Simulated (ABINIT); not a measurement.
**MgO (P6_3/mmc): a self-consistent loop beyond G0W0, cycle by cycle**

Wanted: G0W0 and self-consistent gaps of MgO (P6_3/mmc), with the cost of the cycles.

Calculated with ABINIT 10.8.3; LDA and many-body steps on it, plane waves.

### 1. Set-up

Symmetry: P6_3/mmc, No. 194, hexagonal system. Conventional cell: a = 3.486 Å, b = 3.486 Å, c = 4.178 Å, α = 90.00°, β = 90.00°, γ = 120.00°. Nearest to Mg lie 5 O at 2.01 to 2.09 Å. Nearest to O lie 5 Mg at 2.01 to 2.09 Å. Farther neighbours and most contacts between anions are not listed.

The cell and positions are those that the Materials Project relaxed with its own functionals (PBE, PBE+U or r2SCAN), kept fixed. This is not the form that MgO usually takes at ambient conditions.

### 2. Empty states on the mesh, 3×3×4 mesh, 235 bands

This step: ABINIT 10.8.3; DFT, LDA, plane waves, norm-conserving pseudopotentials.

The sums over transitions need many empty states on a uniform mesh; this step solves for them.

run.abi reads:

```
acell 3*1.0 Angstrom
rprim 
  3.486377862706 0.000000000024 0.000000000000
  -1.743188931373 3.019291796283 0.000000000000
  0.000000000000 0.000000000000 4.178041220000
ntypat 2
znucl 12 8
natom 4
typat 1 1 2 2
xred 
  0.666666666667 0.333333333333 0.750000000000
  0.333333333333 0.666666666667 0.250000000000
  0.666666666667 0.333333333333 0.250000000000
  0.333333333333 0.666666666667 0.750000000000
pp_dirpath "pseudos"
pseudos "Mg.upf, O.upf"
ecut 38
ngkpt 3 3 4
nshiftk 1
shiftk 0 0 0
kptopt 1
chksymbreak 0
irdden 1
istwfk *1
nband 235
prtvol 0
optdriver 6
gwr_task "HDIAGO"
paral_kgb 0
occopt 1
indata_prefix "in"
outdata_prefix "out"
tmpdata_prefix "tmp"
```

Started as:

```sh
$ OMP_NUM_THREADS=1 mpirun -n 8 abinit run.abi > log
```

Output:

```text
.Version 10.8.3 of ABINIT. v10.8.2 released Aug 2026.

 Symmetries : space group P6_3/m m c (#194); Bravais hP (primitive hexag.)
[... echo of the input left out ...]
== DATASET  1 ==================================================================
-   mpi_nproc: 8, omp_nthreads: 1 (-1 if OMP is not activated)

--- !DatasetInfo
iteration_state: {dtset: 1, }
dimensions: {natom: 4, nkpt: 9, mband: 235, nsppol: 1, nspinor: 1, nspden: 1, mpw: 3333, }
cutoff_energies: {ecut:  38.0, pawecutdg:  -1.0, }
[...]
Direct band gap semiconductor
 Fundamental gap:     3.366 (eV)
   VBM:     2.920 (eV) at k: [ 0.0000E+00,  0.0000E+00,  0.0000E+00]
   CBM:     6.286 (eV) at k: [ 0.0000E+00,  0.0000E+00,  0.0000E+00]
 Direct gap:         3.366 (eV) at k: [ 0.0000E+00,  0.0000E+00,  0.0000E+00]

== END DATASET(S) ==============================================================
================================================================================

 -outvars: echo values of variables after computation  --------
           etotal      0.0000000000E+00
            nband         235
             nkpt           9
          spgroup         194
 [... the other variables as echoed above ...]

 Calculation completed.
```

The job ended after 51 s (8 MPI ranks of Arm Neoverse V2, shared host; peak memory 5.2 GiB).

Numbers from this step:

```
gap                                                           : 3.366 eV
k of the valence top                                          : 0, 0, 0
k of the conduction bottom                                    : 0, 0, 0
least direct gap                                              : 3.366 eV
k points computed                                             : 9
lowest point of the top converged band, above the valence top : 148.5570 eV
```

On this mesh the gap is 3.366 eV.

The density comes from a self-consistent run that is not shown.

### 3. Screening, 3×3×4 mesh, 227 bands, screening to 244.9 eV

The RPA dielectric matrix is built and inverted for each q.

This step: RPA screening on LDA, plane waves, norm-conserving pseudopotentials.

run.abi: that of step 2 with these lines changed.

```diff
@@ -22,10 +22,11 @@
 chksymbreak 0
-irdden 1
 istwfk *1
-nband 235
-prtvol 0
-optdriver 6
-gwr_task "HDIAGO"
-paral_kgb 0
 occopt 1
+irdwfk 1
+optdriver 3
+nband 227
+ecuteps 9
+inclvkb 2
+awtr 1
+symchi 1
 indata_prefix "in"
```

Output:

```text
.Version 10.8.3 of ABINIT. v10.8.2 released Aug 2026.

 Symmetries : space group P6_3/m m c (#194); Bravais hP (primitive hexag.)
[... echo of the input left out ...]
== DATASET  1 ==================================================================
-   mpi_nproc: 8, omp_nthreads: 1 (-1 if OMP is not activated)

--- !DatasetInfo
iteration_state: {dtset: 1, }
dimensions: {natom: 4, nkpt: 9, mband: 227, nsppol: 1, nspinor: 1, nspden: 1, mpw: 3333, }
cutoff_energies: {ecut:  38.0, pawecutdg:  -1.0, }
electrons: {nelect:   3.20000000E+01, charge:   0.00000000E+00, occopt:   1.00000000E+00, tsmear:   1.00000000E-02, }

 SCREENING: Calculation of the susceptibility and dielectric matrices

 Based on a program developped by R.W. Godby, V. Olevano, G. Onida, and L. Reining.
 Incorporated in ABINIT by V. Olevano, G.-M. Rignanese, and M. Torrent.
.Using double precision arithmetic ; gwpc =  8

[... cell and pseudopotentials left out ...]
--------------------------------------------------------------------------------

 ==== K-mesh for the wavefunctions ====
 Number of points in the irreducible wedge :     9
[... list of points left out ...]
 Together with 24 symmetry operations and time-reversal symmetry
 yields    36 points in the full Brillouin Zone.

 ==== Q-mesh for the screening function ====
 Number of points in the irreducible wedge :     9
[... list of points left out ...]
 Together with 24 symmetry operations and time-reversal symmetry
 yields    36 points in the full Brillouin Zone.

 setmesh: FFT mesh size selected  =    24x   24x   36
          total number of points  =        20736

 vcoul_init : cutoff-mode = AUXILIARY_FUNCTION
 q-points for optical limit:   1
     1)      0.000010    0.000020    0.000030

- screening: taking advantage of time-reversal symmetry
- Maximum band index for partially occupied states nbvw = 16
- Remaining bands to be divided among processors   nbcw = 211
- Number of bands treated by each node ~26

 Number of electrons calculated from density =   32.0000; Expected =   32.0000
 average of density, n =  0.107820
 r_s =    1.3034
 omega_plasma =   31.6742 [eV]

 calculating chi0 at frequencies [eV] :
  1    0.000000E+00    0.000000E+00
  2    0.000000E+00    3.167424E+01

--------------------------------------------------------------------------------
  q-point number  1        q = ( 0.000000, 0.000000, 0.000000) [r.l.u.]
--------------------------------------------------------------------------------
[... chi0 elements left out ...]
 For q-point:  0.000010 0.000020 0.000030
  dielectric constant =   2.9928
  dielectric constant without local fields =   3.2404

  Average fulfillment of the sum rule on Im[epsilon] for q-point    1 :     76.96  [%]
[... wings left out ...]
  q-point number  2        q = ( 0.333333, 0.000000, 0.000000) [r.l.u.]
--------------------------------------------------------------------------------
[... chi0 elements left out ...]
  Average fulfillment of the sum rule on Im[epsilon] for q-point    2 :     82.21  [%]

 [... 7 further q-points ...]
```

Run time: 46 s. Hardware: 8 MPI ranks; peak memory 1.8 GiB; 6.1 min of CPU time.

Numbers from this step:

```yaml
eps_infinity_with_local_fields_on_this_mesh_along_the_program_s_q_direction: 2.993
the_same_without_local_fields: 3.240
plasma_frequency: 31.67 eV
plane_waves_in_the_screening_matrix: 377
```

Local fields lower ε∞ by 8 %. On a Γ-centred mesh this coarse the value itself is usually too large, while a short band sum pulls it down.

### 4. G0W0

The self-energy is evaluated for the states that the input lists, and the levels follow from it, in one-shot runs by the linearised quasiparticle equation.

This step: G0W0 on LDA, plane waves, norm-conserving pseudopotentials.

run.abi: that of step 3 with these lines changed.

```diff
@@ -25,8 +25,17 @@
 irdwfk 1
-optdriver 3
+optdriver 4
 nband 227
+gwcalctyp 0
+ecutsigx 38
+symsigma 1
+nkptgw 2
+kptgw 
+  0.0000000000 0.0000000000 0.0000000000
+  0.0000000000 0.0000000000 0.5000000000
+bdgw 
+  14 18
+  13 18
 ecuteps 9
-inclvkb 2
-awtr 1
-symchi 1
+irdscr 1
+ppmodel 1
 indata_prefix "in"
```

Output:

```text
.Version 10.8.3 of ABINIT. v10.8.2 released Aug 2026.

 Symmetries : space group P6_3/m m c (#194); Bravais hP (primitive hexag.)
[... echo of the input left out ...]
== DATASET  1 ==================================================================
-   mpi_nproc: 8, omp_nthreads: 1 (-1 if OMP is not activated)

--- !DatasetInfo
iteration_state: {dtset: 1, }
dimensions: {natom: 4, nkpt: 9, mband: 227, nsppol: 1, nspinor: 1, nspden: 1, mpw: 3333, }
cutoff_energies: {ecut:  38.0, pawecutdg:  -1.0, }
electrons: {nelect:   3.20000000E+01, charge:   0.00000000E+00, occopt:   1.00000000E+00, tsmear:   1.00000000E-02, }

 SIGMA: Calculation of the GW corrections

 Based on a program developped by R.W. Godby, V. Olevano, G. Onida, and L. Reining.
 Incorporated in ABINIT by V. Olevano, G.-M. Rignanese, and M. Torrent.
.Using double precision arithmetic ; gwpc =  8

[... cell and pseudopotentials left out ...]
--------------------------------------------------------------------------------

 ==== K-mesh for the wavefunctions ====
 Number of points in the irreducible wedge :     9
[... list of points left out ...]
 Together with 24 symmetry operations and time-reversal symmetry
 yields    36 points in the full Brillouin Zone.

 ==== Q-mesh for screening function ====
 Number of points in the irreducible wedge :     9
[... list of points left out ...]
 Together with 24 symmetry operations and time-reversal symmetry
 yields    36 points in the full Brillouin Zone.

 vcoul_init : cutoff-mode = AUXILIARY_FUNCTION
 q-points for optical limit:   1
     1)      0.000010    0.000020    0.000030
 setmesh: FFT mesh size selected  =    36x   36x   48
          total number of points  =        62208

 Number of electrons calculated from density =   32.0000; Expected =   32.0000
 average of density, n =  0.107820
 r_s =    1.3034
 omega_plasma =   31.6742 [eV]

 === KS Band Gaps ===
  >>>> For spin  1
   Minimum direct gap =   3.3664 [eV], located at k-point      :   0.0000  0.0000  0.0000
   Fundamental gap    =   3.3664 [eV], Top of valence bands at :   0.0000  0.0000  0.0000
                                       Bottom of conduction at :   0.0000  0.0000  0.0000
 SIGMA fundamental parameters:
 PLASMON POLE MODEL  1
 number of plane-waves for SigmaX                 3327
 number of plane-waves for SigmaC and W            377
 number of plane-waves for wavefunctions          3327
 number of bands                                   227
 number of independent spin polarizations            1
 number of spinorial components                      1
 number of k-points in IBZ                           9
 number of q-points in IBZ                           9
 number of symmetry operations                      24
 number of k-points in BZ                           36
 number of q-points in BZ                           36
 number of frequencies for dSigma/dE                 9
 frequency step for dSigma/dE [eV]                0.25
 number of omega for Sigma on real axis              0
 max omega for Sigma on real axis  [eV]           0.00
 zcut for avoiding poles [eV]                     0.10

 EPSILON^-1 parameters (SCR file):
 dimension of the eps^-1 matrix on file            377
 dimension of the eps^-1 matrix used               377
 number of plane-waves for wavefunctions          3327
 number of bands                                   227
 number of q-points in IBZ                           9
 number of frequencies                               2
 number of real frequencies                          1
 number of imag frequencies                          1

 matrix elements of self-energy operator (all in [eV])

 Perturbative Calculation

--- !SelfEnergy_ee
iteration_state: {dtset: 1, }
kpoint     : [   0.000,    0.000,    0.000, ]
spin       : 1
KS_gap     :    3.366
QP_gap     :    5.781
Delta_QP_KS:    2.414
data: !SigmaeeData |
     Band     E0 <VxcDFT>   SigX SigC(E0)      Z dSigC/dE  Sig(E)    E-E0       E
       14   2.123 -18.920 -24.451   3.745   0.798  -0.253 -20.345  -1.425   0.698
       15   2.123 -18.920 -24.451   3.745   0.798  -0.253 -20.345  -1.425   0.698
       16   2.920 -19.927 -25.206   3.663   0.799  -0.251 -21.219  -1.292   1.628
       17   6.286 -11.373  -6.894  -3.171   0.857  -0.166 -10.251   1.122   7.408
       18  12.186 -10.863  -5.032  -4.015   0.864  -0.157  -9.294   1.569  13.755

--- !SelfEnergy_ee
iteration_state: {dtset: 1, }
kpoint     : [   0.000,    0.000,    0.500, ]
spin       : 1
KS_gap     :    7.649
QP_gap     :   10.460
Delta_QP_KS:    2.810
data: !SigmaeeData |
     Band     E0 <VxcDFT>   SigX SigC(E0)      Z dSigC/dE  Sig(E)    E-E0       E
       13   1.635 -18.628 -24.305   3.829   0.797  -0.255 -20.101  -1.472   0.162
       14   1.635 -18.628 -24.305   3.829   0.797  -0.255 -20.101  -1.472   0.162
       15   1.635 -18.628 -24.305   3.829   0.797  -0.255 -20.101  -1.472   0.162
       16   1.635 -18.628 -24.305   3.829   0.797  -0.255 -20.101  -1.472   0.162
       17   9.284 -12.548  -7.592  -3.375   0.846  -0.182 -11.210   1.338  10.622
       18   9.284 -12.548  -7.592  -3.375   0.846  -0.182 -11.210   1.338  10.622

== END DATASET(S) ==============================================================
================================================================================

 -outvars: echo values of variables after computation  --------
           etotal      0.0000000000E+00
            nband         227
             nkpt           9
          spgroup         194
 [... the other variables as echoed above ...]

 Calculation completed.
```

It took 18 s on 8 MPI ranks; peak memory 2 GiB.

This step gave:

| Item | Value |
| --- | --- |
| G0W0 gap on the points computed | 5.78 eV |
| starting gap on the mesh | 3.366 eV |
| k of the valence top | 0, 0, 0 |
| k of the conduction bottom | 0, 0, 0 |
| Z at the valence top | 0.799 |
| Z at the conduction bottom | 0.857 |
| least direct G0W0 gap on the computed points | 5.78 eV |

The gap on the mesh goes from 3.37 eV to 5.78 eV, a correction of +2.41 eV.

### 5. evGW0, cycle 1

This step: evGW0 on LDA, plane waves, norm-conserving pseudopotentials.

run.abi: that of step 4 with these lines changed.

```diff
@@ -27,12 +27,26 @@
 nband 227
-gwcalctyp 0
+gwcalctyp 10
 ecutsigx 38
 symsigma 1
-nkptgw 2
+nkptgw 9
 kptgw 
   0.0000000000 0.0000000000 0.0000000000
+  0.3333333333 0.0000000000 0.0000000000
+  0.3333333333 0.3333333333 0.0000000000
+  0.0000000000 0.0000000000 0.2500000000
+  0.3333333333 0.0000000000 0.2500000000
+  0.3333333333 0.3333333333 0.2500000000
   0.0000000000 0.0000000000 0.5000000000
+  0.3333333333 0.0000000000 0.5000000000
+  0.3333333333 0.3333333333 0.5000000000
 bdgw 
-  14 18
-  13 18
+  11 32
+  11 32
+  11 32
+  11 32
+  11 32
+  11 32
+  11 32
+  11 32
+  11 32
 ecuteps 9
```

Output:

```text
.Version 10.8.3 of ABINIT. v10.8.2 released Aug 2026.

 Symmetries : space group P6_3/m m c (#194); Bravais hP (primitive hexag.)
[... echo of the input left out ...]
== DATASET  1 ==================================================================
-   mpi_nproc: 8, omp_nthreads: 1 (-1 if OMP is not activated)

--- !DatasetInfo
iteration_state: {dtset: 1, }
dimensions: {natom: 4, nkpt: 9, mband: 227, nsppol: 1, nspinor: 1, nspden: 1, mpw: 3333, }
cutoff_energies: {ecut:  38.0, pawecutdg:  -1.0, }
electrons: {nelect:   3.20000000E+01, charge:   0.00000000E+00, occopt:   1.00000000E+00, tsmear:   1.00000000E-02, }

 SIGMA: Calculation of the GW corrections

 Based on a program developped by R.W. Godby, V. Olevano, G. Onida, and L. Reining.
 Incorporated in ABINIT by V. Olevano, G.-M. Rignanese, and M. Torrent.
.Using double precision arithmetic ; gwpc =  8

[... cell and pseudopotentials left out ...]
--------------------------------------------------------------------------------

 ==== K-mesh for the wavefunctions ====
 Number of points in the irreducible wedge :     9
[... list of points left out ...]
 Together with 24 symmetry operations and time-reversal symmetry
 yields    36 points in the full Brillouin Zone.

 ==== Q-mesh for screening function ====
 Number of points in the irreducible wedge :     9
[... list of points left out ...]
 Together with 24 symmetry operations and time-reversal symmetry
 yields    36 points in the full Brillouin Zone.

 vcoul_init : cutoff-mode = AUXILIARY_FUNCTION
 q-points for optical limit:   1
     1)      0.000010    0.000020    0.000030
 setmesh: FFT mesh size selected  =    36x   36x   48
          total number of points  =        62208

 Number of electrons calculated from density =   32.0000; Expected =   32.0000
[...]
spin       : 1
KS_gap     :    7.883
QP_gap     :   10.683
Delta_QP_KS:    2.800
data: !SigmaeeData |
     Band     E_DFT   <VxcDFT>   E(N-1)  <Hhartree>   SigX  SigC[E(N-1)]    Z     dSigC/dE  Sig[E(N)]  DeltaE  E(N)_pert E(N)_diago
[...]
--- !SelfEnergy_ee
iteration_state: {dtset: 1, }
kpoint     : [   0.333,    0.333,    0.500, ]
spin       : 1
KS_gap     :    8.382
QP_gap     :   11.174
Delta_QP_KS:    2.791
data: !SigmaeeData |
     Band     E_DFT   <VxcDFT>   E(N-1)  <Hhartree>   SigX  SigC[E(N-1)]    Z     dSigC/dE  Sig[E(N)]  DeltaE  E(N)_pert E(N)_diago
[...]
31    28.932   -11.789    28.932    40.721    -3.987    -5.562     0.828    -0.208    -9.935     1.854    30.786    31.171
       32    28.932   -11.789    28.932    40.721    -3.987    -5.562     0.828    -0.208    -9.935     1.854    30.786    31.171

 New Fermi energy :        1.635090E-01 Ha ,    4.449306E+00 eV

 === QP Band Gaps ===
  >>>> For spin  1
   Minimum direct gap =   6.2914 [eV], located at k-point      :   0.0000  0.0000  0.0000
   Fundamental gap    =   6.2914 [eV], Top of valence bands at :   0.0000  0.0000  0.0000
                                       Bottom of conduction at :   0.0000  0.0000  0.0000

 writing QP data on file : out_QPS

 Convergence of QP corrections
 >>>>> For spin  1 <<<<<
.  kptgw no:  1; Maximum DeltaE = (   2.113   0.003) for band index: 22
.  kptgw no:  2; Maximum DeltaE = (   1.872  -0.000) for band index: 20
.  kptgw no:  3; Maximum DeltaE = (   1.949  -0.002) for band index: 22
[...]
.  kptgw no:  8; Maximum DeltaE = (  -1.491  -0.000) for band index: 13
.  kptgw no:  9; Maximum DeltaE = (  -1.371  -0.000) for band index: 15

== END DATASET(S) ==============================================================
================================================================================

 -outvars: echo values of variables after computation  --------
           etotal      0.0000000000E+00
            nband         227
             nkpt           9
          spgroup         194
 [... the other variables as echoed above ...]

 Calculation completed.
```

Wall time 7.8 min (8 MPI ranks); peak memory 3.4 GiB; 62 min of CPU time.

This step gave:

```
quasiparticle gap on the mesh                         : 6.291 eV
gap of the density functional on the mesh             : 3.366 eV
k of the valence top                                  : 0, 0, 0
k of the conduction bottom                            : 0, 0, 0
Z at the valence top                                  : 0.799
Z at the conduction bottom                            : 0.857
least direct quasiparticle gap on the computed points : 6.291 eV
```

Against G0W0 in ABINIT (3×3×4 mesh, 227 bands, screening to 244.9 eV, Godby-Needs plasmon pole), the gap moves by +0.511 eV. This first cycle still uses the starting levels; it takes the full correction, at all points of the mesh, and its linearised value is 5.780 eV.

### 6. evGW0, cycle 2

The corrected levels of the last cycle go back in.

run.abi: that of step 5 with these lines changed.

```diff
@@ -54,2 +54,3 @@
 ppmodel 1
+irdqps 1
 indata_prefix "in"
```

Output:

```text
.Version 10.8.3 of ABINIT. v10.8.2 released Aug 2026.

 Symmetries : space group P6_3/m m c (#194); Bravais hP (primitive hexag.)
[... echo of the input left out ...]
== DATASET  1 ==================================================================
-   mpi_nproc: 8, omp_nthreads: 1 (-1 if OMP is not activated)

--- !DatasetInfo
iteration_state: {dtset: 1, }
dimensions: {natom: 4, nkpt: 9, mband: 227, nsppol: 1, nspinor: 1, nspden: 1, mpw: 3333, }
cutoff_energies: {ecut:  38.0, pawecutdg:  -1.0, }
[...]
.  kptgw no:  3; Maximum DeltaE = (  -0.103  -0.002) for band index: 22
[...]
.  kptgw no:  8; Maximum DeltaE = (  -0.081  -0.002) for band index: 21
.  kptgw no:  9; Maximum DeltaE = (  -0.169  -0.001) for band index: 21

== END DATASET(S) ==============================================================
================================================================================

 -outvars: echo values of variables after computation  --------
           etotal      0.0000000000E+00
            nband         227
             nkpt           9
          spgroup         194
 [... the other variables as echoed above ...]

 Calculation completed.
```

It took 7.9 min on 8 MPI ranks; peak memory 3.4 GiB.

This step gave:

* quasiparticle gap on the mesh: 6.152 eV
* gap of the density functional on the mesh: 3.366 eV
* k of the valence top: 0, 0, 0
* k of the conduction bottom: 0, 0, 0
* least direct quasiparticle gap on the computed points: 6.152 eV

Against the cycle before, the gap moves by −0.139 eV.

(Continued in part 2 of 3.)

[Paths, hosts, dates, memory and timing lines, banners, echoed tables and standing remarks are left out of the program output.]

[Logs are printed without paths, hosts, clocks, repeated set-up lines and the standing remarks that a program may print on its own settings, such as how far it seeks lower states.]

[Runs of the session that timed out or met a known fault of the program may be left out.]

[Hosts, paths, dates, database ids (printed as entryN), source tags and the programs' standing remarks are cut or masked in the printed files.]

[G0W0 gaps are taken among the corrected bands and points alone; a level outside them can change the order at an edge.]

[Where the unnamed code stands beside ABINIT at settings called matched, ABINIT's density can come from a denser mesh and the files from another edition; pairs whose starting gaps differed by over 0.03 eV were left out, so agreement reads better than it is.]
